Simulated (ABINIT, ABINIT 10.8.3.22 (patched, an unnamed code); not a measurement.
**KI (Fm-3m): changed settings of a GW run in ABINIT**

Aim: change inputs of a GW run on KI (Fm-3m) and see what moves.

Program: ABINIT 10.8.3.22 (patched build). Level of theory: PBE and many-body steps on it, plane waves. Results are calculated unless marked as measured.

## (1) Starting point

It takes space group Fm-3m (No. 225, cubic). The conventional cell has a = 7.066 Å, b = 7.066 Å, c = 7.066 Å, α = 90.00°, β = 90.00°, γ = 90.00°. Nearest to K lie 6 I at 3.53 Å. I has 6 K at 3.53 Å nearest. Farther neighbours and most contacts between anions are not listed.

The cell and positions come from the Crystallography Open Database and are kept as given unless a step says otherwise. Spin-orbit coupling is left out unless a step names it.

## (2) Screening, 2×2×2 mesh, 66 bands, screening to 114.3 eV

This step: ABINIT 10.8.3.22 (patched build); RPA screening on PBE, plane waves, norm-conserving pseudopotentials.

The RPA dielectric matrix is built and inverted for each q.

run.abi reads:

```
acell 3*1.0 Angstrom
rprim 
  0.000000000000 3.532775000000 3.532775000000
  3.532775000000 0.000000000000 3.532775000000
  3.532775000000 3.532775000000 -0.000000000000
ntypat 2
znucl 19 53
natom 2
typat 1 2
xred 
  0.000000000000 0.000000000000 0.000000000000
  0.500000000000 0.500000000000 0.500000000000
pp_dirpath "pseudos"
pseudos "K.upf, I.upf"
ecut 33
ngkpt 2 2 2
nshiftk 1
shiftk 0 0 0
kptopt 1
chksymbreak 0
istwfk *1
occopt 1
irdwfk 1
optdriver 3
nband 66
ecuteps 4.2
inclvkb 2
awtr 1
symchi 1
indata_prefix "in"
outdata_prefix "out"
tmpdata_prefix "tmp"
```

Command:

```sh
abinit run.abi > log
```

What it wrote:

```text
.Version 10.8.3.22 of ABINIT. v10.8.2 released Aug 2026.

 Symmetries : space group Fm -3 m (#225); Bravais cF (face-center cubic)
[... echo of the input left out ...]
== DATASET  1 ==================================================================
-   mpi_nproc: 1, omp_nthreads: -1 (-1 if OMP is not activated)

--- !DatasetInfo
iteration_state: {dtset: 1, }
dimensions: {natom: 2, nkpt: 3, mband: 66, nsppol: 1, nspinor: 1, nspden: 1, mpw: 5434, }
cutoff_energies: {ecut:  33.0, pawecutdg:  -1.0, }
electrons: {nelect:   1.60000000E+01, charge:   0.00000000E+00, occopt:   1.00000000E+00, tsmear:   1.00000000E-02, }

 SCREENING: Calculation of the susceptibility and dielectric matrices

 Based on a program developped by R.W. Godby, V. Olevano, G. Onida, and L. Reining.
 Incorporated in ABINIT by V. Olevano, G.-M. Rignanese, and M. Torrent.
.Using double precision arithmetic ; gwpc =  8

[... cell and pseudopotentials left out ...]
--------------------------------------------------------------------------------

 ==== K-mesh for the wavefunctions ====
 Number of points in the irreducible wedge :     3
[... list of points left out ...]
 Together with 48 symmetry operations and time-reversal symmetry
 yields     8 points in the full Brillouin Zone.

 ==== Q-mesh for the screening function ====
 Number of points in the irreducible wedge :     3
[... list of points left out ...]
 Together with 48 symmetry operations and time-reversal symmetry
 yields     8 points in the full Brillouin Zone.

 setmesh: FFT mesh size selected  =    36x   36x   36
          total number of points  =        46656

 vcoul_init : cutoff-mode = AUXILIARY_FUNCTION
 q-points for optical limit:   1
     1)      0.000010    0.000020    0.000030

- screening: taking advantage of time-reversal symmetry
- Maximum band index for partially occupied states nbvw = 8
- Remaining bands to be divided among processors   nbcw = 58
- Number of bands treated by each node ~58

 Number of electrons calculated from density =   16.0000; Expected =   16.0000
 average of density, n =  0.026887
 r_s =    2.0707
 omega_plasma =   15.8172 [eV]

 calculating chi0 at frequencies [eV] :
  1    0.000000E+00    0.000000E+00
  2    0.000000E+00    1.581715E+01

--------------------------------------------------------------------------------
  q-point number  1        q = ( 0.000000, 0.000000, 0.000000) [r.l.u.]
--------------------------------------------------------------------------------
[... chi0 elements left out ...]
 For q-point:  0.000010 0.000020 0.000030
  dielectric constant =   3.2003
  dielectric constant without local fields =   3.9057

  Average fulfillment of the sum rule on Im[epsilon] for q-point    1 :     67.73  [%]
[... wings left out ...]
  q-point number  2        q = ( 0.500000, 0.000000, 0.000000) [r.l.u.]
--------------------------------------------------------------------------------
[... chi0 elements left out ...]
  Average fulfillment of the sum rule on Im[epsilon] for q-point    2 :     76.50  [%]

 [... 1 further q-points ...]
```

The job ended after 8.1 s (1 MPI rank of Arm Neoverse V1, shared host; peak memory 0.25 GiB).

This step gave:

* ε∞ with local fields, on this mesh, along the program's q direction: 3.200
* the same without local fields: 3.906
* plasma frequency: 15.82 eV
* plane waves in the screening matrix: 259

Local fields lower ε∞ by 18 %. On a Γ-centred mesh this coarse the value itself is usually too large, while a short band sum pulls it down.

## (3) Base

The self-energy is evaluated for the states that the input lists, and the levels follow from it, in one-shot runs by the linearised quasiparticle equation.

This step: G0W0 on PBE, plane waves, norm-conserving pseudopotentials.

Edit run.abi of step 2 so:

```diff
@@ -23,8 +23,15 @@
 irdwfk 1
-optdriver 3
+optdriver 4
 nband 66
+gwcalctyp 0
+ecutsigx 33
+symsigma 1
+nkptgw 1
+kptgw 
+  0.0000000000 0.0000000000 0.0000000000
+bdgw 
+  6 12
 ecuteps 4.2
-inclvkb 2
-awtr 1
-symchi 1
+irdscr 1
+ppmodel 1
 indata_prefix "in"
```

Command:

```sh
abinit run.abi > log
```

What it wrote:

```text
.Version 10.8.3.22 of ABINIT. v10.8.2 released Aug 2026.

 Symmetries : space group Fm -3 m (#225); Bravais cF (face-center cubic)
[... echo of the input left out ...]
== DATASET  1 ==================================================================
-   mpi_nproc: 1, omp_nthreads: -1 (-1 if OMP is not activated)

--- !DatasetInfo
iteration_state: {dtset: 1, }
dimensions: {natom: 2, nkpt: 3, mband: 66, nsppol: 1, nspinor: 1, nspden: 1, mpw: 5434, }
cutoff_energies: {ecut:  33.0, pawecutdg:  -1.0, }
electrons: {nelect:   1.60000000E+01, charge:   0.00000000E+00, occopt:   1.00000000E+00, tsmear:   1.00000000E-02, }

 SIGMA: Calculation of the GW corrections

 Based on a program developped by R.W. Godby, V. Olevano, G. Onida, and L. Reining.
 Incorporated in ABINIT by V. Olevano, G.-M. Rignanese, and M. Torrent.
.Using double precision arithmetic ; gwpc =  8

[... cell and pseudopotentials left out ...]
--------------------------------------------------------------------------------

 ==== K-mesh for the wavefunctions ====
 Number of points in the irreducible wedge :     3
[... list of points left out ...]
 Together with 48 symmetry operations and time-reversal symmetry
 yields     8 points in the full Brillouin Zone.

 ==== Q-mesh for screening function ====
 Number of points in the irreducible wedge :     3
[... list of points left out ...]
 Together with 48 symmetry operations and time-reversal symmetry
 yields     8 points in the full Brillouin Zone.

 vcoul_init : cutoff-mode = AUXILIARY_FUNCTION
 q-points for optical limit:   1
     1)      0.000010    0.000020    0.000030
 setmesh: FFT mesh size selected  =    50x   50x   50
          total number of points  =       125000

 Number of electrons calculated from density =   16.0000; Expected =   16.0000
 average of density, n =  0.026887
 r_s =    2.0707
 omega_plasma =   15.8172 [eV]

 === KS Band Gaps ===
  >>>> For spin  1
   Minimum direct gap =   3.9625 [eV], located at k-point      :   0.0000  0.0000  0.0000
   Fundamental gap    =   3.9625 [eV], Top of valence bands at :   0.0000  0.0000  0.0000
                                       Bottom of conduction at :   0.0000  0.0000  0.0000
 SIGMA fundamental parameters:
 PLASMON POLE MODEL  1
 number of plane-waves for SigmaX                 5329
 number of plane-waves for SigmaC and W            259
 number of plane-waves for wavefunctions          5329
 number of bands                                    66
 number of independent spin polarizations            1
 number of spinorial components                      1
 number of k-points in IBZ                           3
 number of q-points in IBZ                           3
 number of symmetry operations                      48
 number of k-points in BZ                            8
 number of q-points in BZ                            8
 number of frequencies for dSigma/dE                 9
 frequency step for dSigma/dE [eV]                0.25
 number of omega for Sigma on real axis              0
 max omega for Sigma on real axis  [eV]           0.00
 zcut for avoiding poles [eV]                     0.10

 EPSILON^-1 parameters (SCR file):
 dimension of the eps^-1 matrix on file            259
 dimension of the eps^-1 matrix used               259
 number of plane-waves for wavefunctions          5329
 number of bands                                    66
 number of q-points in IBZ                           3
 number of frequencies                               2
 number of real frequencies                          1
 number of imag frequencies                          1

 matrix elements of self-energy operator (all in [eV])

 Perturbative Calculation

--- !SelfEnergy_ee
iteration_state: {dtset: 1, }
kpoint     : [   0.000,    0.000,    0.000, ]
spin       : 1
KS_gap     :    3.962
QP_gap     :    5.656
Delta_QP_KS:    1.694
data: !SigmaeeData |
     Band     E0 <VxcDFT>   SigX SigC(E0)      Z dSigC/dE  Sig(E)    E-E0       E
        6   0.119 -11.197 -13.900   1.618   0.816  -0.226 -12.081  -0.884  -0.766
        7   0.119 -11.197 -13.900   1.618   0.816  -0.226 -12.081  -0.884  -0.766
        8   0.119 -11.197 -13.900   1.618   0.816  -0.226 -12.081  -0.884  -0.766
        9   4.081  -6.337  -2.612  -2.772   0.850  -0.176  -5.527   0.809   4.890
       10   6.624  -7.721  -3.357  -2.748   0.845  -0.183  -6.354   1.366   7.990
       11   6.624  -7.721  -3.357  -2.748   0.845  -0.183  -6.354   1.366   7.990
       12   6.624  -7.721  -3.357  -2.748   0.845  -0.183  -6.354   1.366   7.990

== END DATASET(S) ==============================================================
================================================================================

 -outvars: echo values of variables after computation  --------
           etotal      0.0000000000E+00
            nband          66
             nkpt           3
          spgroup         225
 [... the other variables as echoed above ...]

 Calculation completed.
```

The job ended after 7.7 s (1 MPI rank; peak memory 0.27 GiB).

This step gave:

```yaml
g0w0_gap_on_the_points_computed: 5.656 eV
starting_gap_on_the_mesh: 3.962 eV
k_of_the_valence_top: 0, 0, 0
k_of_the_conduction_bottom: 0, 0, 0
z_at_the_valence_top: 0.816
z_at_the_conduction_bottom: 0.85
least_direct_g0w0_gap_on_the_computed_points: 5.656 eV
```

The gap on the mesh goes from 3.96 eV to 5.66 eV, a correction of +1.69 eV.

## (4) No symmetry in the self-energy

Edit run.abi of step 3 so:

```diff
@@ -27,3 +27,3 @@
 ecutsigx 33
-symsigma 1
+symsigma 0
 nkptgw 1
```

Command:

```sh
abinit run.abi > log
```

What it wrote:

```text
.Version 10.8.3.22 of ABINIT. v10.8.2 released Aug 2026.

 Symmetries : space group Fm -3 m (#225); Bravais cF (face-center cubic)
[... echo of the input left out ...]
== DATASET  1 ==================================================================
-   mpi_nproc: 1, omp_nthreads: -1 (-1 if OMP is not activated)

--- !DatasetInfo
iteration_state: {dtset: 1, }
dimensions: {natom: 2, nkpt: 3, mband: 66, nsppol: 1, nspinor: 1, nspden: 1, mpw: 5434, }
cutoff_energies: {ecut:  33.0, pawecutdg:  -1.0, }
electrons: {nelect:   1.60000000E+01, charge:   0.00000000E+00, occopt:   1.00000000E+00, tsmear:   1.00000000E-02, }

 SIGMA: Calculation of the GW corrections

 Based on a program developped by R.W. Godby, V. Olevano, G. Onida, and L. Reining.
 Incorporated in ABINIT by V. Olevano, G.-M. Rignanese, and M. Torrent.
.Using double precision arithmetic ; gwpc =  8

[... cell and pseudopotentials left out ...]
--------------------------------------------------------------------------------

 ==== K-mesh for the wavefunctions ====
 Number of points in the irreducible wedge :     3
[... list of points left out ...]
 Together with 48 symmetry operations and time-reversal symmetry
 yields     8 points in the full Brillouin Zone.

 ==== Q-mesh for screening function ====
 Number of points in the irreducible wedge :     3
[... list of points left out ...]
 Together with 48 symmetry operations and time-reversal symmetry
 yields     8 points in the full Brillouin Zone.

 vcoul_init : cutoff-mode = AUXILIARY_FUNCTION
 q-points for optical limit:   1
     1)      0.000010    0.000020    0.000030
 setmesh: FFT mesh size selected  =    50x   50x   50
          total number of points  =       125000

 Number of electrons calculated from density =   16.0000; Expected =   16.0000
[...]
number of q-points in BZ                            8
 number of frequencies for dSigma/dE                 9
 frequency step for dSigma/dE [eV]                0.25
 number of omega for Sigma on real axis              0
 max omega for Sigma on real axis  [eV]           0.00
 zcut for avoiding poles [eV]                     0.10

 EPSILON^-1 parameters (SCR file):
 dimension of the eps^-1 matrix on file            259
 dimension of the eps^-1 matrix used               259
 number of plane-waves for wavefunctions          5329
 number of bands                                    66
 number of q-points in IBZ                           3
 number of frequencies                               2
 number of real frequencies                          1
 number of imag frequencies                          1

 matrix elements of self-energy operator (all in [eV])

 Perturbative Calculation

--- !SelfEnergy_ee
iteration_state: {dtset: 1, }
kpoint     : [   0.000,    0.000,    0.000, ]
spin       : 1
KS_gap     :    3.962
QP_gap     :    5.655
Delta_QP_KS:    1.693
data: !SigmaeeData |
     Band     E0 <VxcDFT>   SigX SigC(E0)      Z dSigC/dE  Sig(E)    E-E0       E
        6   0.119 -11.197 -13.900   1.615   0.816  -0.226 -12.084  -0.887  -0.768
        7   0.119 -11.197 -13.900   1.620   0.816  -0.226 -12.080  -0.883  -0.764
        8   0.119 -11.197 -13.900   1.620   0.816  -0.226 -12.080  -0.883  -0.765
        9   4.081  -6.337  -2.612  -2.772   0.850  -0.176  -5.527   0.809   4.890
       10   6.624  -7.721  -3.357  -2.747   0.845  -0.183  -6.354   1.367   7.991
       11   6.624  -7.721  -3.357  -2.748   0.845  -0.183  -6.355   1.366   7.990
       12   6.624  -7.721  -3.357  -2.748   0.845  -0.183  -6.355   1.366   7.990

== END DATASET(S) ==============================================================
================================================================================

 -outvars: echo values of variables after computation  --------
           etotal      0.0000000000E+00
            nband          66
             nkpt           3
          spgroup         225
 [... the other variables as echoed above ...]

 Calculation completed.
```

Elapsed: 16 s, on 1 MPI rank; peak memory 0.27 GiB.

This step gave:

* G0W0 gap on the points computed: 5.654 eV
* starting gap on the mesh: 3.962 eV
* k of the valence top: 0, 0, 0
* k of the conduction bottom: 0, 0, 0
* Z at the valence top: 0.816
* Z at the conduction bottom: 0.85
* least direct G0W0 gap on the computed points: 5.654 eV

Against G0W0 in ABINIT (2×2×2 mesh, 66 bands, screening to 114.3 eV, Godby-Needs plasmon pole), the gap moves by −0.002 eV.

## (5) The runs together

Times are wall times on 1 MPI rank of Arm Neoverse V1, shared host, good to a factor of about two. A run's time includes the screening step that it read.

```tsv
run	mesh	bands	screening cutoff (eV)	DFT gap (eV)	gap on the mesh (eV)	direct (eV)	ε∞ used	time
base	2×2×2	66	114.3	3.962	5.656	5.656	3.20	16 s
no symmetry in the self-energy	2×2×2	66	114.3	3.962	5.654	5.654	3.20	24 s
```

## (6) Summary of results

- base: 5.656 eV
- no symmetry in the self-energy: 5.654 eV
- known limits: not at the basis limit; no spin-orbit coupling; coarse k mesh

In words: No symmetry in the self-energy: −0.002 eV against base (keys changed: symsigma). Bands and cutoff are finite, so the gap is not at the basis limit. The miss can reach some tenths of an eV and take either sign; the mesh is an error of its own. In the G0W0 runs levels were corrected at 1 k point alone, so a gap called «on the mesh» is the least over those, and an edge elsewhere would be missed. The 2×2×2 mesh is coarse for this cell, which bears on the long-range parts of exchange and screening. The many-body steps are scalar-relativistic: spin-orbit coupling is not in them.

[Paths, hosts, dates, memory and timing lines, banners, echoed tables and standing remarks are left out of the program output.]

[Logs are printed without paths, hosts, clocks, repeated set-up lines and the standing remarks that a program may print on its own settings, such as how far it seeks lower states.]

[Runs of the session that timed out or met a known fault of the program may be left out.]

[Hosts, paths, dates, database ids (printed as entryN), source tags and the programs' standing remarks are cut or masked in the printed files.]

[G0W0 gaps are taken among the corrected bands and points alone; a level outside them can change the order at an edge.]

[Where the unnamed code stands beside ABINIT at settings called matched, ABINIT's density can come from a denser mesh and the files from another edition; pairs whose starting gaps differed by over 0.03 eV were left out, so agreement reads better than it is.]
